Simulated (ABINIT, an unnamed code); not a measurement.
## KBr (Fm-3m): response to strain, field and displacements

How stiff is KBr (Fm-3m), and how do its ions respond?

Method: DFT LDA, scalar-relativistic, plane waves, JTH PAW pseudopotentials, in ABINIT 10.8.3.

Most raw output is cut from this account.

**1. Starting point**

It takes space group Fm-3m (No. 225, cubic). Conventional cell: a = 6.372 Å, b = 6.372 Å, c = 6.372 Å, α = 90.00°, β = 90.00°, γ = 90.00°. Nearest to K lie 6 Br at 3.19 Å. Nearest to Br lie 6 K at 3.19 Å. Farther neighbours and most contacts between anions are not listed.

**2. Relaxation**

The harmonic expansion needs vanishing forces, and a free crystal bears no stress, so cell and atoms are brought to rest. Stress is more sensitive to the basis than forces are: the last 3 Ha under the cutoff are smoothed with ecutsm.

The starting cell comes from a relaxation made beforehand in the unnamed code (LDA, PAW).

Contents of relax.abi:

```
# relaxation
ionmov 2
optcell 2
dilatmx 1.08
ntime 40
tolmxf 1.0d-05
tolvrs 1.0d-14
prtwf 0
prtden 0
chksymtnons 0

# basis, mesh and filling
ecut 24.0
ecutsm 3.0
pawecutdg 48.0
ngkpt 6 6 6
nshiftk 1
shiftk 0.0 0.0 0.0
istwfk *1
occopt 1
nband 8
nstep 100
diemac 9.0
prtebands 0
prtgsr 0

# cell and atoms
acell 8.514427383 8.514427383 8.514427383
rprim 
    -0.7071067812 0.0 0.7071067812
    0.0 0.7071067812 0.7071067812
    -0.7071067812 0.7071067812 0.0
ntypat 2
znucl 19 35
natom 2
typat 1 2
xred 
    0.0 0.0 0.0
    0.5 0.5 0.5
pp_dirpath "./pseudo"
pseudos "K.xml, Br.xml"
```

Command:

```bash
$ OMP_NUM_THREADS=1 mpirun -n 4 abinit relax.abi > relax.log
```

Relaxation path:

| step | energy less that of the first step (eV) | largest force (eV/Å) | volume (Å³) |
| --- | --- | --- | --- |
| 1 | 0.0000 | 0.0000 | 64.68 |
| 2 | 0.0000 | 0.0000 | 64.70 |
| 3 | -0.0001 | 0.0000 | 64.98 |

| conventional cell, symmetrised | before | after | change |
| --- | --- | --- | --- |
| a (Å) | 6.372 | 6.382 | +0.2 % |
| b (Å) | 6.372 | 6.382 | +0.2 % |
| c (Å) | 6.372 | 6.382 | +0.2 % |
| volume (Å³/atom) | 32.34 | 32.49 | +0.5 % |

Final coordinates:

```xyz
2
Lattice="-3.1910 0.0000 3.1910 0.0000 3.1910 3.1910 -3.1910 3.1910 0.0000" Properties=species:S:1:pos:R:3 pbc="T T T"
K     0.0000    0.0000    0.0000
Br   -3.1910    3.1910    3.1910
```

Read from the output:

```yaml
volume_per_atom: 32.49 Å³
pressure: 7.46e-4 GPa
```

The volume changes by +0.5 % from the cell with which this run began.

**3. Self-consistent run for the response**

The response is built on these wavefunctions, so the potential is converged far more tightly than an energy would need. The mesh is shifted off Γ, since shifted meshes converge sums over the zone faster. ecutsm smooths the kinetic energy at the cutoff, which the strain response needs since the basis changes with the cell.

Contents of gs.abi:

```
# ground state
tolvrs 1.0d-16
prtden 1
prtwf 1

# basis, mesh and filling
ecut 24.0
ecutsm 3.0
pawecutdg 48.0
ngkpt 4 4 4
nshiftk 4
shiftk 
    0.5 0.5 0.5
    0.5 0.0 0.0
    0.0 0.5 0.0
    0.0 0.0 0.5
istwfk *1
occopt 1
nband 8
nstep 100
diemac 9.0
prtebands 0
prtgsr 0

# cell and atoms
acell 8.527805118 8.527805118 8.527805118
rprim 
    -0.7071067812 0.0 0.7071067812
    0.0 0.7071067812 0.7071067812
    -0.7071067812 0.7071067812 0.0
ntypat 2
znucl 19 35
natom 2
typat 1 2
xred 
    0.0 0.0 0.0
    0.5 0.5 0.5
pp_dirpath "./pseudo"
pseudos "K.xml, Br.xml"
```

Command:

```bash
$ OMP_NUM_THREADS=1 mpirun -n 4 abinit gs.abi > gs.log
```

This step gave:

```yaml
pressure: -3.19e-4 GPa
```

The cell stands at -3.2e-4 GPa, close enough for phonons.

**4. Empty bands**

Empty bands on the ground state's density check that the gap assumed so far is there in this cell.

Contents of gap.abi:

```
# empty bands on the ground state's density
iscf -2
getden_filepath "gso_DEN"
tolwfr 1.0d-12
nbdbuf 2
prtwf 0

# basis, mesh and filling
ecut 24.0
ecutsm 3.0
pawecutdg 48.0
ngkpt 6 6 6
nshiftk 1
shiftk 0.0 0.0 0.0
istwfk *1
occopt 1
nband 12
nstep 100
diemac 9.0
prtebands 0
prtgsr 0

# cell and atoms
acell 8.527805118 8.527805118 8.527805118
rprim 
    -0.7071067812 0.0 0.7071067812
    0.0 0.7071067812 0.7071067812
    -0.7071067812 0.7071067812 0.0
ntypat 2
znucl 19 35
natom 2
typat 1 2
xred 
    0.0 0.0 0.0
    0.5 0.5 0.5
pp_dirpath "./pseudo"
pseudos "K.xml, Br.xml"
```

Command:

```bash
$ OMP_NUM_THREADS=1 mpirun -n 4 abinit gap.abi > gap.log
```

Read from the output:

```yaml
gap_on_the_k_mesh: 4.302 eV
```

In this cell the gap on the mesh is 4.3 eV, direct, so fixed occupations hold.

**5. Linear response at Γ**

The derivative of the wavefunctions by k comes first, since the response to a field is built on it; then the field and the displacements that symmetry doesn't supply are solved at q = 0. Strain perturbations add the elastic tensor; with an inversion centre the piezoelectric one vanishes.

It reads the wavefunctions written in step 3.

Contents of dfpt_gamma.abi:

```
ndtset 2

# common to the responses
getwfk_filepath "gso_WFK"
kptopt 2
nqpt 1
qpt 0.0 0.0 0.0
asr 0
chneut 0

# d/dk
rfelfd1 2
rfdir1 1 1 1
iscf1 -3
tolwfr1 1.0d-20

# displacements, field, strain
rfphon2 1
rfatpol2 1 2
rfdir2 1 1 1
rfelfd2 3
getddk2 1
rfstrs2 3
tolvrs2 1.0d-10
prtwf2 0

# basis, mesh and filling
ecut 24.0
ecutsm 3.0
pawecutdg 48.0
ngkpt 4 4 4
nshiftk 4
shiftk 
    0.5 0.5 0.5
    0.5 0.0 0.0
    0.0 0.5 0.0
    0.0 0.0 0.5
istwfk *1
occopt 1
nband 8
nstep 100
diemac 9.0
prtebands 0
prtgsr 0

# cell and atoms
acell 8.527805118 8.527805118 8.527805118
rprim 
    -0.7071067812 0.0 0.7071067812
    0.0 0.7071067812 0.7071067812
    -0.7071067812 0.7071067812 0.0
ntypat 2
znucl 19 35
natom 2
typat 1 2
xred 
    0.0 0.0 0.0
    0.5 0.5 0.5
pp_dirpath "./pseudo"
pseudos "K.xml, Br.xml"
```

Command:

```bash
$ OMP_NUM_THREADS=1 mpirun -n 4 abinit dfpt_gamma.abi > dfpt_gamma.log
```

This step gave:

```yaml
miss_of_the_charge_sum_rule: 7.74e-4 e
largest_acoustic_frequency_at_the_zone_centre_before_the_sum_rule: 5.97 cm⁻¹
highest_optical_zone_centre_mode_no_lo_to_term: 130.0 cm⁻¹
lowest_optical_zone_centre_mode: 130.0 cm⁻¹
mean_high_frequency_dielectric_constant: 2.697
largest_born_charge_in_size_third_of_the_trace: 1.096 e
```

Born charge (rows field, columns displacement), before the sum rule (e), principal values of the symmetric part by kind of site:

| atom | atoms with these values | low | middle | high | mean |
| --- | --- | --- | --- | --- | --- |
| K1 | 1 | 1.10 | 1.10 | 1.10 | 1.10 |
| Br2 | 1 | -1.10 | -1.10 | -1.10 | -1.10 |

In full for K1:

```
1.10 0.00 0.00
0.00 1.10 0.00
0.00 0.00 1.10
```

High-frequency dielectric tensor:

```
2.70 0.00 0.00
0.00 2.70 0.00
0.00 0.00 2.70
```

The acoustic modes at Γ come out as far as 6.0 cm⁻¹ from zero, where they should vanish, a small numerical error; the Born charges miss their sum rule by 7.7e-4 e, which is good.

**6. Zone-centre analysis**

anaddb reads the merged derivatives, imposes the acoustic sum rule and charge neutrality, and adds the LO-TO term along chosen directions. Relaxed-ion constants follow from the clamped ones, the internal strain and the force constants.

Contents of anaddb.abi:

```
ddb_filepath "gamma_DDB"
output_file "anaddb.abo"
outdata_prefix "anaddb"
asr 1
chneut 1
enunit 2
eivec 1
nph1l 1
qph1l 0.0 0.0 0.0 1.0
dieflag 3
nph2l 3
qph2l 
    1.0 0.0 0.0 0.0
    0.0 0.0 1.0 0.0
    1.0 1.0 1.0 0.0
elaflag 3
instrflag 1
```

Contents of mrgddb.in:

```
gamma_DDB
merged
1
dfpt_gammao_DS2_DDB
```

Command:

```bash
$ mrgddb < mrgddb.in > mrgddb.log
$ OMP_NUM_THREADS=1 anaddb anaddb.abi > anaddb.log
```

Read from the output:

```
highest optical zone-centre mode (no LO-TO term) : 129.8 cm⁻¹
lowest optical zone-centre mode                  : 129.8 cm⁻¹
mean static dielectric constant                  : 4.755
highest mode moved by the LO-TO term             : 172.3 cm⁻¹
```

No LO-TO term; unit eigenvectors of the mass-weighted matrix, from anaddb's displacements. The modes at Γ (shares of kinetic energy by element, %):

| mode | frequency (cm⁻¹) | symmetry | K % | Br % |
| --- | --- | --- | --- | --- |
| 1 | 0.0 | acoustic | 33 | 67 |
| 2 | 0.0 | acoustic | 33 | 67 |
| 3 | 0.0 | acoustic | 33 | 67 |
| 4 | 129.8 | T1u | 67 | 33 |
| 5 | 129.8 | T1u | 67 | 33 |
| 6 | 129.8 | T1u | 67 | 33 |

Displacements in mode 4 (129.8 cm⁻¹), the largest set to 1:
```
K1   0.00  0.00 -1.00
Br2  0.00  0.00  0.49
```

Trace of the oscillator strength, degenerate modes summed. Lines of the infrared spectrum (strongest = 100):

| position (cm⁻¹) | lines merged | IR intensity, relative |
| --- | --- | --- |
| 130 | 3 | 100 |

Static dielectric tensor (ions relaxed, fixed cell):

```
4.76 0.00 0.00
0.00 4.76 0.00
0.00 0.00 4.76
```

C, clamped ions (GPa):

```
50.04  5.31  5.31  0.00  0.00  0.00
 5.31 50.04  5.31  0.00  0.00  0.00
 5.31  5.31 50.04  0.00  0.00  0.00
 0.00  0.00  0.00  5.01  0.00  0.00
 0.00  0.00  0.00  0.00  5.01  0.00
 0.00  0.00  0.00  0.00  0.00  5.01
```

C, relaxed ions (GPa):

```
50.04  5.31  5.31  0.00  0.00  0.00
 5.31 50.04  5.31  0.00  0.00  0.00
 5.31  5.31 50.04  0.00  0.00  0.00
 0.00  0.00  0.00  5.01  0.00  0.00
 0.00  0.00  0.00  0.00  5.01  0.00
 0.00  0.00  0.00  0.00  0.00  5.01
```

The rule moves no optical mode by more than 0.3 cm⁻¹.

**7. Sum rules set otherwise (asr 0)**

Without the rule the raw error of the acoustic modes shows.

anaddb.abi, as its differences from that of step 6:

```diff
@@ -3,4 +3,4 @@
 outdata_prefix "anaddb"
-asr 1
-chneut 1
+asr 0
+chneut 0
 enunit 2
```

mrgddb.in is that of step 6.

Numbers from this step:

| Property | Result |
| --- | --- |
| highest optical zone-centre mode (no LO-TO term) | 130.0 cm⁻¹ |
| lowest optical zone-centre mode | 130.0 cm⁻¹ |
| mean static dielectric constant | 4.747 |

Zone-centre frequencies as printed; negative means imaginary. Modes:

| mode | frequency (cm⁻¹) |
| --- | --- |
| 1 | 5.97 |
| 2 | 5.97 |
| 3 | 5.97 |
| 4 | 130 |
| 5 | 130 |
| 6 | 130 |

**8. Finite strains in the unnamed code**

Finite strains of the cell give the same constants by another road.

This step: DFT LDA, scalar-relativistic, plane waves, PAW (unnamed code).

Contents of input.yaml:

```yaml
crystal:
  lattice:
    - [-3.1909750039, 0.0, 3.1909750039]
    - [0.0, 3.1909750039, 3.1909750039]
    - [-3.1909750039, 3.1909750039, 0.0]
  atoms:
    - { symbol: K, position: [0.0, 0.0, 0.0] }
    - { symbol: Br, position: [0.5, 0.5, 0.5] }
kpoints:
  mp_grid: { grid: [6, 6, 6] }
hamiltonian:
  xc: lda
scf:
  occupations: { method: fixed }
output:
  forces: true
  stress: true
  eigenvalues: true
elastic:
  mode: relaxed_ion
```

Command:

```bash
$ dft run input.yaml --threads 4 --pin off --max-ram 8192MiB --backend cpu --events-out ev --progress --plain --runs-dir out
```

It took 3.8 s on 4 threads; peak memory 0.34 GiB.

Read from the output:

| Quantity | Value |
| --- | --- |
| pressure | -0.09749 GPa |
| gap on the k-mesh | 4.307 eV |

The Voigt bulk modulus by finite strains is 19.79 GPa.

**9. Side by side**

The two runs side by side. Further quantities:

| quantity | ABINIT | unnamed code |
| --- | --- | --- |
| C11 (GPa) | 50.04 | 49.03 |
| C12 (GPa) | 5.31 | 5.17 |
| C13 (GPa) | 5.31 | 5.17 |
| C22 (GPa) | 50.04 | 49.03 |
| C23 (GPa) | 5.31 | 5.17 |
| C33 (GPa) | 50.04 | 49.03 |
| C44 (GPa) | 5.01 | 5.12 |
| C55 (GPa) | 5.01 | 5.12 |
| C66 (GPa) | 5.01 | 5.12 |

**10. Outcome**

| Property | Result |
| --- | --- |
| space group after relaxation | Fm-3m |
| volume per atom | 32.5 Å³ |
| highest optical zone-centre mode (no LO-TO term) | 129.8 cm⁻¹ |
| highest mode moved by the LO-TO term | 172.3 cm⁻¹ |
| mean high-frequency dielectric constant | 2.70 |
| largest Born charge in size (third of the trace) | 1.10 e |
| mean static dielectric constant | 4.76 |
| C11, C33, C44, C12 (relaxed ions) | 50.04, 50.04, 5.01, 5.31 GPa |
| imaginary optical modes at the zone centre (no q mesh in this session) | none |

What this shows: KBr (Fm-3m) has a bulk modulus of 20.22 GPa (Voigt mean, relaxed ions). With an inversion centre the piezoelectric tensor vanishes by symmetry. At the LDA level the optical modes of KBr (Fm-3m) at the zone centre (no LO-TO term) lie at 130 cm⁻¹. Along the directions run, the highest mode that the macroscopic field moves lies at 172 cm⁻¹. Lattice motion raises the mean dielectric constant from 2.697 to 4.755. Clamped and relaxed constants agree within 0.5 GPa. Strain response and finite strains agree within 2.0 % of the largest constant. The Born charge of K is 1.096 e against a formal charge of +1, close to the ionic value. The Lyddane-Sachs-Teller relation holds: (ωLO/ωTO)² is 1.76 and ε₀/ε∞ is 1.76. These are harmonic frequencies at zero temperature: anharmonic shifts and linewidths and thermal expansion are left out.

[Host names and launcher messages were left out of these logs when they were recorded.]

[Logs are printed without paths, hosts, clocks, repeated set-up lines and the standing remarks that a program may print on its own settings, such as how far it seeks lower states.]

[Hosts, paths, dates, database ids (printed as entryN), source tags and the programs' standing remarks are cut or masked in the printed files.]
